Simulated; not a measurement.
## Tuning the hybrid under G0W0: K2CdSe2O6 (R-3m)

Wanted: the sensitivity of G0W0 for K2CdSe2O6 (R-3m) to the exact-exchange fraction.

Program: an electronic-structure code. Level of theory: G0W0 on a series of starts, plane waves, PAW. Results are calculated unless marked as measured.

### Step 1. Set-up

Symmetry: R-3m, No. 166, trigonal system. The conventional cell has a = 5.698 Å, b = 5.698 Å, c = 18.949 Å, α = 90.00°, β = 90.00°, γ = 120.00°. K has 9 O at 2.79 to 3.03 Å nearest. Cd has 6 O at 2.33 Å nearest. Nearest to Se lie 3 O at 1.72 Å. O has 1 Se at 1.72 Å and 1 Cd at 2.33 Å and 3 K at 2.79 to 3.03 Å nearest. Farther neighbours and most contacts between anions are not listed.

Coordinates:

```cif
data_structure
_symmetry_space_group_name_H-M 'R-3m:H'
_symmetry_Int_Tables_number 166
_cell_length_a 5.6975
_cell_length_b 5.6975
_cell_length_c 18.9486
_cell_angle_alpha 90.000
_cell_angle_beta 90.000
_cell_angle_gamma 120.000
_cell_volume 532.69
loop_
_atom_site_label
_atom_site_type_symbol
_atom_site_symmetry_multiplicity
_atom_site_Wyckoff_symbol
_atom_site_fract_x
_atom_site_fract_y
_atom_site_fract_z
_atom_site_occupancy
K1 K 6 c 0.00000 0.00000 0.80284 1
Cd1 Cd 3 a 0.00000 0.00000 0.00000 1
Se1 Se 6 c 0.66667 0.33333 0.95631 1
O1 O 18 h 0.82420 0.17580 0.91802 1
```

Geometry: measured cell, ions relaxed with PBE. The runs that relaxed it are not among those shown.

### Step 2. Start PBE

G0W0 replaces the xc potential by the self-energy, built once from these orbitals. Only a window of levels is corrected, while the sums run over the empty bands that the input names. This step takes PAW set soft_1 files.

This step: G0W0 on PBE, plane waves, PAW; PAW set soft_1.

input.yaml reads:

```yaml
crystal:
  lattice:
    - [2.84875, 1.6447265794, 6.3162]
    - [-2.84875, 1.6447265794, 6.3162]
    - [0.0, -3.2894531587, 6.3162]
  atoms:
    - { symbol: K, position: [0.8028368916, 0.8028368916, 0.8028368916] }
    - { symbol: K, position: [0.1971631084, 0.1971631084, 0.1971631084] }
    - { symbol: Cd, position: [0.0, 0.0, 0.0] }
    - { symbol: Se, position: [0.6229802507, 0.6229802507, 0.6229802507] }
    - { symbol: Se, position: [0.3770197493, 0.3770197493, 0.3770197493] }
    - { symbol: O, position: [0.7422192338, 0.269620956, 0.7422192338] }
    - { symbol: O, position: [0.7422192338, 0.7422192338, 0.269620956] }
    - { symbol: O, position: [0.269620956, 0.7422192338, 0.7422192338] }
    - { symbol: O, position: [0.2577807662, 0.730379044, 0.2577807662] }
    - { symbol: O, position: [0.730379044, 0.2577807662, 0.2577807662] }
    - { symbol: O, position: [0.2577807662, 0.2577807662, 0.730379044] }
kpoints:
  mp_grid: { grid: [4, 4, 4] }
hamiltonian:
  xc: pbe
  pseudopotentials: { kind: paw, paw: { folder: soft_1 } }
scf:
  occupations: { method: fixed }
gw:
  n_empty_bands: 740
  ecut_chi: 150.0
  qp_bands: [v3, c3]
  qp_kpoints: band_edges
  screening: { model: contour_deformation }
```

Launch:

```bash
> dft run input.yaml --threads 2 --pin off --max-ram 92160MiB --backend cuda --events-out ev --progress --plain --runs-dir out --devices 1 --max-vram 13GiB
```

Numbers of over 12 decimals in the logs are rounded to 6 here.

The program printed:

```text
GPUs: using 1 of 1 available (devices: 1).
Engine: dft, x86_64-unknown-linux-gnu
Pseudopotentials: kind: paw
Pseudopotential: K, paw, valence charge 9, recommended cutoff 420 eV (normal), soft_1/K.paw
Pseudopotential: Cd, paw, valence charge 20, recommended cutoff 420 eV (normal), soft_1/Cd.paw
Pseudopotential: Se, paw, valence charge 16, recommended cutoff 420 eV (normal), soft_1/Se.paw
Pseudopotential: O, paw, valence charge 6, recommended cutoff 420 eV (normal), soft_1/O.paw
Functional definition: PBE
  parameter kappa = 0.804
  parameter beta = 0.066725
  exchange = pbe_x(kappa = kappa, mu = beta*pi^2/3)
  correlation = pbe_c(beta = beta)
device memory: the entry about to start is reckoned to put 3.0 GiB on a device that reports 50.2 GiB free (of which the cap on the GPU budget leaves the run 13.0 GiB)
GPU FFT provider: cuFFT
GPU libraries: cuBLAS 13.8.2, cuFFT 12.4.0, cuSOLVER 12.3.4
Crystal: 11 atoms, lattice volume = 177.564 Å³
Basis set: ecut = 420 eV, 3465 PW (Γ)
Bands: 64, of which v1, the nominal top of the filled ones, is band 53 counted from 1 (52 counted from 0)
Symmetry: 12 space group operations
Space group: R-3m (ITA 166), of the structure as read, at distance tolerance 5.6e-5 Å
k-points: 13 of 64
Non-local potential: K, projectors of the file, l = 0: 3, l = 1: 2, l = 2: 2
Non-local potential: Cd, projectors of the file, l = 0: 3, l = 1: 2, l = 2: 2, l = 3: 1
Non-local potential: Se, projectors of the file, l = 0: 2, l = 1: 2, l = 2: 3, l = 3: 1
Non-local potential: O, projectors of the file, l = 0: 2, l = 1: 2, l = 2: 1
PAW form: soft (Blöchl's): semilocal exchange-correlation on the pseudo side does not see the compensation charge
PAW one-centre angular grid: K, 110 points (default); XC on 64 Gauss nodes
PAW one-centre angular grid: Cd, 590 points (default); XC on 64 Gauss nodes
PAW one-centre angular grid: Se, 590 points (default); XC on 64 Gauss nodes
PAW one-centre angular grid: O, 110 points (default); XC on 64 Gauss nodes
Initial density: superposition of atomic densities (chi_scale 0.1, normalization cell, long waves kept (reshape's long-wave potential 0.04 eV rms))
Initial wavefunctions: pseudopotential atomic-orbital guess
GPU buffer pool allocated for 110592 grid points (all kernels)
GPU transforms: local potential and band sums: pruned to the plane-wave sphere, on 48×48×48
Functional: x = pbe(κ = 0.804, μ = 0.219515), c = pbe(β = 0.066725)
SCF iter   1: F=—  HF=-25681.381425 eV  |F-HF|=—  |Δ(HF+E_count)|=         —  Δρ=8.85e-2  dr2=2.56e1  ethr=3.10e-3  ⟨swp⟩=5.0  Hψ=2677  notcnv=0  defer=98
preconditioner: auto → Resta (q_TF=auto, 2.504 Å⁻¹)  ε∞=3.7  [insulator: Δε(μ)=2.761 eV  Ē_g=14.472 eV  n_scr=46 (ndim 8)  ℏωp=24.0 eV  f_vac=0.008  ε∞_Penn≈3.7]
SCF iter   2: F=—  HF=-25673.658749 eV  |F-HF|=—  |Δ(HF+E_count)|=    7.72e0  Δρ=3.58e-2  dr2=4.41e0  ethr=3.10e-3  ⟨swp⟩=3.5  Hψ=1792  notcnv=0  defer=105
SCF iter   3: F=—  HF=-25672.126228 eV  |F-HF|=—  |Δ(HF+E_count)|=    1.53e0  Δρ=1.15e-2  dr2=3.57e-1  ethr=3.10e-3  ⟨swp⟩=3.2  Hψ=1643  notcnv=0  defer=106
SCF iter   4: F=—  HF=-25672.053469 eV  |F-HF|=—  |Δ(HF+E_count)|=   7.28e-2  Δρ=5.93e-3  dr2=7.47e-2  ethr=3.37e-4  ⟨swp⟩=3.8  Hψ=1645  notcnv=0  defer=92
SCF iter   5: F=—  HF=-25672.044627 eV  |F-HF|=—  |Δ(HF+E_count)|=   8.84e-3  Δρ=3.79e-3  dr2=2.49e-2  ethr=7.05e-5  ⟨swp⟩=3.0  Hψ=1325  notcnv=0  defer=115
SCF iter   6: F=—  HF=-25672.039940 eV  |F-HF|=—  |Δ(HF+E_count)|=   4.69e-3  Δρ=7.65e-4  dr2=9.71e-4  ethr=2.35e-5  ⟨swp⟩=3.0  Hψ=1125  notcnv=0  defer=115
SCF iter   7: F=—  HF=-25672.040638 eV  |F-HF|=—  |Δ(HF+E_count)|=   6.97e-4  Δρ=1.74e-4  dr2=7.17e-5  ethr=9.16e-7  ⟨swp⟩=2.0  Hψ=1666  notcnv=0  defer=115
SCF iter   8: F=—  HF=-25672.040692 eV  |F-HF|=—  |Δ(HF+E_count)|=   5.37e-5  Δρ=5.25e-5  dr2=5.61e-6  ethr=6.77e-8  ⟨swp⟩=2.0  Hψ=1414  notcnv=0  defer=92
[...]
device memory: the entry about to start is reckoned to put 4.8 GiB on a device that reports 50.2 GiB free (of which the cap on the GPU budget leaves the run 13.0 GiB)
NSCF: frozen V_eff on 13 k-points
G₀W₀ screening: q 1/13
[... further progress lines ...]
device memory: the entry about to start is reckoned to put 1.3 GiB on a device that reports 56.1 GiB free (of which the cap on the GPU budget leaves the run 13.0 GiB)
NSCF: frozen V_eff on 1 k-points
device memory: the entry about to start is reckoned to put 1.3 GiB on a device that reports 56.1 GiB free (of which the cap on the GPU budget leaves the run 13.0 GiB)
NSCF: frozen V_eff on 1 k-points
device memory: the entry about to start is reckoned to put 1.3 GiB on a device that reports 56.1 GiB free (of which the cap on the GPU budget leaves the run 13.0 GiB)
NSCF: frozen V_eff on 1 k-points
SCF converged after 11 iterations
Free energy (F): -25672.040698 eV
Harris-Foulkes:  -25672.040698 eV  (|F-HF|=5.58e-9)
Internal energy: -25672.040698 eV  (E = F + TS)
E sigma→0 (E₀):  -25672.040698 eV
Fermi energy:    5.527166 eV
--- Per-component energies (eV) ---
  E_band       = -1597.296510
  E_kinetic    = 2182.414297
  E_local      = -13562.423562  (includes V_loc(G=0)·N_el)
  E_nonlocal   = -242.189263
  E_hartree    = 6266.623088
  E_xc         = -1027.442848
  E_vxc        = -1256.103861  (∫ρ·V_xc dr)
  E_paw        = -10900.207644  (= ΣΔE_a)
  E_vpaw       = -1252.244187  (= ΣTr[D̂ρ^β])
  E_aug_tail   = 0.004192  (compensation charges beyond the density's cutoff)
  E_ewald      = -8388.818959
  E_smearing   = -0.000000  (= −TS)
  E_closure    = 0.000000  (closes the sum)
  Σ components = -25672.040698   (vs F -25672.040698, Δ=0.00e0)
--- Band table (eV; the first three rows and the last of 13) ---
  k-point 0: bands = [... 49 lower, 5.1588, 5.2893, 5.2893, 5.3218, 9.4019, 10.0720, 10.0720, 10.7414, ... 7 higher]
  k-point 1: bands = [... 49 lower, 5.0015, 5.0778, 5.2915, 5.4124, 9.7957, 10.0928, 10.3554, 11.3178, ... 7 higher]
  k-point 2: bands = [... 49 lower, 4.9614, 5.0390, 5.2843, 5.5272, 10.0102, 10.1513, 10.9245, 11.7883, ... 7 higher]
  k-point 12: bands = [... 49 lower, 5.1763, 5.2098, 5.2437, 5.2669, 9.7580, 10.1746, 10.2503, 10.2503, ... 7 higher]
--- G₀W₀: contour deformation, 6 samples at zero and on the imaginary axis and 2 off it, 64 q-points, 740 empty bands' worth ---
  eigenvalues of the whole cell's RPA ε∞ on this k-mesh (on a slab, of 1 + 4πα/V) = 2.5904, 3.3030, 3.3030; static W/v taken at q = 0 is 0.321129
  bands read: the sum over 793 bands ends inside a degenerate multiplet in 1 slot, whose members it reads at an even weight; the widest, k=0: bands 793 to 794 (counted from 1) at 1/2 each
  gw.qp_kpoints: band_edges: 13 of 13 stored k-points solved, in 1 pass; an edge of the gap read off the rows below is read off those points alone
    ik  band        ε_KS         Σx   Σc(E_QP)       V_xc       Z   E_QP_lin       E_QP  E_QP is
     0    51      5.2893   -27.8917     4.2748   -22.6307  0.7562     4.2886     4.3032  root
     0    52      5.2893   -27.8917     4.2748   -22.6307  0.7562     4.2886     4.3032  root
     0    53      5.3218   -26.3844     4.6753   -20.6928  0.7427     4.2884     4.3056  root
     0    54      9.4019   -10.0981    -4.0579   -15.0366  0.8306    10.2887    10.2825  root
     0    55     10.0720   -10.7208    -3.3638   -15.1719  0.8091    11.1702    11.1592  root
     0    56     10.0720   -10.7208    -3.3638   -15.1719  0.8091    11.1702    11.1592  root
     1    51      5.0778   -26.1524     4.6346   -20.4762  0.7432     4.0174     4.0362  root
     1    52      5.2915   -27.6142     4.3359   -22.2906  0.7540     4.2890     4.3038  root
     1    53      5.4124   -24.6796     3.5373   -20.0823  0.7623     4.3361     4.3524  root
     1    54      9.7957   -11.1699    -3.5097   -15.6725  0.8140    10.7970    10.7886  root
     1    55     10.0928   -10.9898    -3.2982   -15.3810  0.8068    11.1969    11.1858  root
     1    56     10.3554   -10.3761    -3.7389   -15.1615  0.8142    11.4125    11.4020  root
     2    51      5.0390   -22.9619     3.2229   -18.5685  0.7671     3.8480     3.8686  root
     2    52      5.2843   -27.6711     4.3190   -22.3688  0.7546     4.2864     4.3010  root
[...]
12    52      5.2437   -23.6520     3.2177   -19.3240  0.7668     4.1157     4.1334  root
    12    53      5.2669   -26.2896     4.6853   -20.5773  0.7425     4.2221     4.2399  root
    12    54      9.7580   -11.0465    -4.2056   -16.2923  0.8223    10.8077    10.7982  root
    12    55     10.1746   -10.3475    -3.7941   -15.1919  0.8245    11.2345    11.2250  root
    12    56     10.2503   -11.0975    -3.4208   -15.6444  0.8049    11.3887    11.3764  root
```

Run time: 82 s. Hardware: 1 × NVIDIA H100 80GB HBM3 (shared by 6 runs) with 2 threads of AMD EPYC 7R13 (Zen 3), shared host; peak memory 3 GiB; 2.2 min of CPU time.

This step gave:

```
bands summed                                 : 793
RPA ε∞ on this mesh (eigenvalues)            : 2.590, 3.303, 3.303
plane waves in the screening matrix          : 739
q-points in the mesh                         : 64
G0W0 gap on the mesh                         : 5.810 eV
k of the valence top                         : 0, 0, -0.5
k of the conduction bottom                   : 0, 0, 0
starting gap on the mesh                     : 3.875 eV
Z at the valence top                         : 0.7632
Z at the conduction bottom                   : 0.8306
least direct G0W0 gap on the computed points : 5.977 eV
```

The gap on the mesh goes from 3.87 eV to 5.81 eV, a correction of +1.93 eV. Between the two edge states, bare exchange in place of the xc potential would open the gap by 9.46 eV, and correlation takes back 7.52 eV.

### Step 3. Start PBE with 15 % exact exchange

The share of exact exchange in the start is moved, to follow start and result together. These starts are built on PBE, whatever the semilocal base run was.

This step: G0W0 on PBE with a share 0.15 of exact exchange, plane waves, PAW; PAW set soft_1.

Changes to input.yaml since step 2:

```diff
@@ -20,3 +20,3 @@
 hamiltonian:
-  xc: pbe
+  xc: { exchange: pbe, correlation: pbe, exx: { coeff: 0.15 } }
   pseudopotentials: { kind: paw, paw: { folder: soft_1 } }
```

The program printed:

```text
GPUs: using 1 of 1 available (devices: 1).
[...]
davidson cushion auto → on  (no smearing: the cushion is to keep the highest requested band from converging to the state above it; pin scf.eigensolver.cushion to override)
[...]
GPU FFT provider: cuFFT
GPU libraries: cuBLAS 13.8.2, cuFFT 12.4.0, cuSOLVER 12.3.4
Crystal: 11 atoms, lattice volume = 177.564 Å³
Basis set: ecut = 420 eV, 3465 PW (Γ)
Bands: 64, of which v1, the nominal top of the filled ones, is band 53 counted from 1 (52 counted from 0)
Symmetry: 12 space group operations
[...]
k-points: 13 of 64
[...]
GPU buffer pool allocated for 110592 grid points (all kernels)
[...]
SCF iter   1: F=—  HF=-25681.196741 eV  |F-HF|=—  |Δ(HF+E_count)|=         —  Δρ=8.80e-2  dr2=2.55e1  ethr=1.00e-1  ⟨swp⟩=8.2  Hψ=2786  notcnv=0
[...]
0    51      4.3413   -26.4089     4.2456   -21.6826  0.7756     3.8581     3.8606  root
     0    52      4.3533   -27.8646     3.9005   -23.5051  0.7873     3.8922     3.8943  root
     0    53      4.3533   -27.8646     3.9005   -23.5051  0.7873     3.8922     3.8943  root
     0    54      9.9525    -9.7385    -3.8868   -14.2378  0.8531    10.5671    10.5650  root
     0    55     10.5151   -10.2728    -3.2025   -14.3121  0.8364    11.3562    11.3518  root
     0    56     10.5151   -10.2728    -3.2025   -14.3121  0.8364    11.3562    11.3518  root
     1    51      4.0948   -26.1579     4.2134   -21.4374  0.7760     3.5847     3.5876  root
     1    52      4.3514   -27.6429     3.9431   -23.2396  0.7857     3.8890     3.8912  root
[...]
12    53      4.4224   -23.6087     2.8570   -20.0833  0.7989     3.7500     3.7541  root
    12    54     10.3499   -10.7059    -4.0323   -15.4892  0.8459    11.1044    11.1009  root
    12    55     10.6990    -9.9538    -3.6035   -14.3286  0.8487    11.4738    11.4703  root
    12    56     10.7048   -10.6548    -3.2480   -14.7731  0.8328    11.5801    11.5751  root
[key lines of the parts left out:]
Free energy (F): -25676.036531 eV
Fermi energy:    4.689458 eV
```

Run time: 3.2 min. Hardware: 1 × NVIDIA H100 80GB HBM3 (shared by 6 runs) with 2 threads; peak memory 3.7 GiB; 4.4 min of CPU time.

Numbers from this step:

| Quantity | Value |
| --- | --- |
| bands summed | 793 |
| RPA ε∞ on this mesh (eigenvalues) | 2.361, 2.879, 2.879 |
| plane waves in the screening matrix | 739 |
| q-points in the mesh | 64 |
| G0W0 gap on the mesh | 6.482 eV |
| k of the valence top | 0, 0, -0.5 |
| k of the conduction bottom | 0, 0, 0 |
| starting gap on the mesh | 5.263 eV |
| Z at the valence top | 0.7959 |
| Z at the conduction bottom | 0.8531 |
| least direct G0W0 gap on the computed points | 6.671 eV |

Against the run with 4×4×4 mesh, 740 empty bands, screening to 150 eV, PAW set soft_1 files on PBE, the gap moves by +0.67 eV, while the start moved by +1.39 eV.

### Step 4. Start PBE with 35 % exact exchange

This step: G0W0 on PBE with a share 0.35 of exact exchange, plane waves, PAW; PAW set soft_1.

Changes to input.yaml since step 3:

```diff
@@ -20,3 +20,3 @@
 hamiltonian:
-  xc: { exchange: pbe, correlation: pbe, exx: { coeff: 0.15 } }
+  xc: { exchange: pbe, correlation: pbe, exx: { coeff: 0.35 } }
   pseudopotentials: { kind: paw, paw: { folder: soft_1 } }
```

The program printed:

```text
GPUs: using 1 of 1 available (devices: 1).
[...]
GPU FFT provider: cuFFT
GPU libraries: cuBLAS 13.8.2, cuFFT 12.4.0, cuSOLVER 12.3.4
Crystal: 11 atoms, lattice volume = 177.564 Å³
Basis set: ecut = 420 eV, 3465 PW (Γ)
Bands: 64, of which v1, the nominal top of the filled ones, is band 53 counted from 1 (52 counted from 0)
Symmetry: 12 space group operations
[...]
k-points: 13 of 64
[...]
1    51      2.9112   -22.7305     2.4326   -20.2712  0.8331     2.8845     2.8845  root
     1    52      3.0487   -27.6585     3.5121   -24.5337  0.8185     3.4350     3.4360  root
[...]
12    53      3.3013   -23.5369     2.4644   -21.1134  0.8318     3.3422     3.3422  root
    12    54     11.1877   -10.2874    -3.8107   -14.3783  0.8700    11.4682    11.4678  root
    12    55     11.3259   -10.0979    -3.0504   -13.6180  0.8609    11.7966    11.7956  root
    12    56     11.3259   -10.0979    -3.0504   -13.6180  0.8609    11.7966    11.7956  root
[key lines of the parts left out:]
Free energy (F): -25681.785007 eV
Fermi energy:    3.544624 eV
```

Run time: 4.3 min. Hardware: 1 × NVIDIA H100 80GB HBM3 (shared by 6 runs) with 2 threads; peak memory 3.7 GiB.

Numbers from this step:

- bands summed: 793
- RPA ε∞ on this mesh (eigenvalues): 2.140, 2.505, 2.505
- plane waves in the screening matrix: 739
- G0W0 gap on the mesh: 7.259 eV
- k of the valence top: 0, 0, -0.5
- k of the conduction bottom: 0, 0, 0
- starting gap on the mesh: 7.185 eV
- least direct G0W0 gap on the computed points: 7.469 eV

Against the run with 4×4×4 mesh, 740 empty bands, screening to 150 eV, PAW set soft_1 files on PBE with 15 % exact exchange, the gap moves by +0.78 eV, while the start moved by +1.92 eV.

### Step 5. Start PBE with 40 % exact exchange

This step: G0W0 on PBE with a share 0.4 of exact exchange, plane waves, PAW; PAW set soft_1.

Changes to input.yaml since step 4:

```diff
@@ -20,3 +20,3 @@
 hamiltonian:
-  xc: { exchange: pbe, correlation: pbe, exx: { coeff: 0.35 } }
+  xc: { exchange: pbe, correlation: pbe, exx: { coeff: 0.4 } }
   pseudopotentials: { kind: paw, paw: { folder: soft_1 } }
```

The program printed:

```text
GPUs: using 1 of 1 available (devices: 1).
[...]
GPU FFT provider: cuFFT
GPU libraries: cuBLAS 13.8.2, cuFFT 12.4.0, cuSOLVER 12.3.4
Crystal: 11 atoms, lattice volume = 177.564 Å³
Basis set: ecut = 420 eV, 3465 PW (Γ)
Bands: 64, of which v1, the nominal top of the filled ones, is band 53 counted from 1 (52 counted from 0)
Symmetry: 12 space group operations
[...]
k-points: 13 of 64
[...]
1    51      2.6246   -22.7139     2.3424   -20.5403  0.8401     2.7933     2.7935  root
     1    52      2.7151   -27.6604     3.4166   -24.8644  0.8255     3.3333     3.3356  root
[...]
12    53      3.0167   -23.5172     2.3785   -21.3739  0.8388     3.2517     3.2520  root
    12    54     11.4041   -10.1872    -3.7573   -14.0945  0.8751    11.5542    11.5541  root
    12    55     11.4836    -9.9644    -3.0053   -13.3312  0.8668    11.8455    11.8449  root
    12    56     11.4836    -9.9644    -3.0053   -13.3312  0.8668    11.8455    11.8449  root
[key lines of the parts left out:]
Free energy (F): -25683.292580 eV
Fermi energy:    3.253997 eV
```

The job ended after 6.9 min (1 × NVIDIA H100 80GB HBM3 (shared by 6 runs) with 2 threads; peak memory 3.7 GiB; 9.7 min of CPU time).

Numbers from this step:

| Property | Result |
| --- | --- |
| bands summed | 793 |
| RPA ε∞ on this mesh (eigenvalues) | 2.096, 2.433, 2.433 |
| plane waves in the screening matrix | 739 |
| G0W0 gap on the mesh | 7.436 eV |
| k of the valence top | 0, 0, -0.5 |
| k of the conduction bottom | 0, 0, 0 |
| starting gap on the mesh | 7.657 eV |
| least direct G0W0 gap on the computed points | 7.650 eV |

Against the run with 4×4×4 mesh, 740 empty bands, screening to 150 eV, PAW set soft_1 files on PBE with 35 % exact exchange, the gap moves by +0.18 eV, while the start moved by +0.47 eV.

(Continued in part 2 of 2.)

[Paths, hosts, dates, memory and timing lines, banners, echoed tables and standing remarks are left out of the program output.]

[Logs are printed without paths, hosts, clocks, repeated set-up lines and the standing remarks that a program may print on its own settings, such as how far it seeks lower states.]

[Runs of the session that timed out or met a known fault of the program may be left out.]

[Cells called generated may have been cut or substituted from an entry of the Crystallography Open Database or the Materials Project.]

[Hosts, paths, dates, database ids (printed as entryN), source tags and the programs' standing remarks are cut or masked in the printed files.]
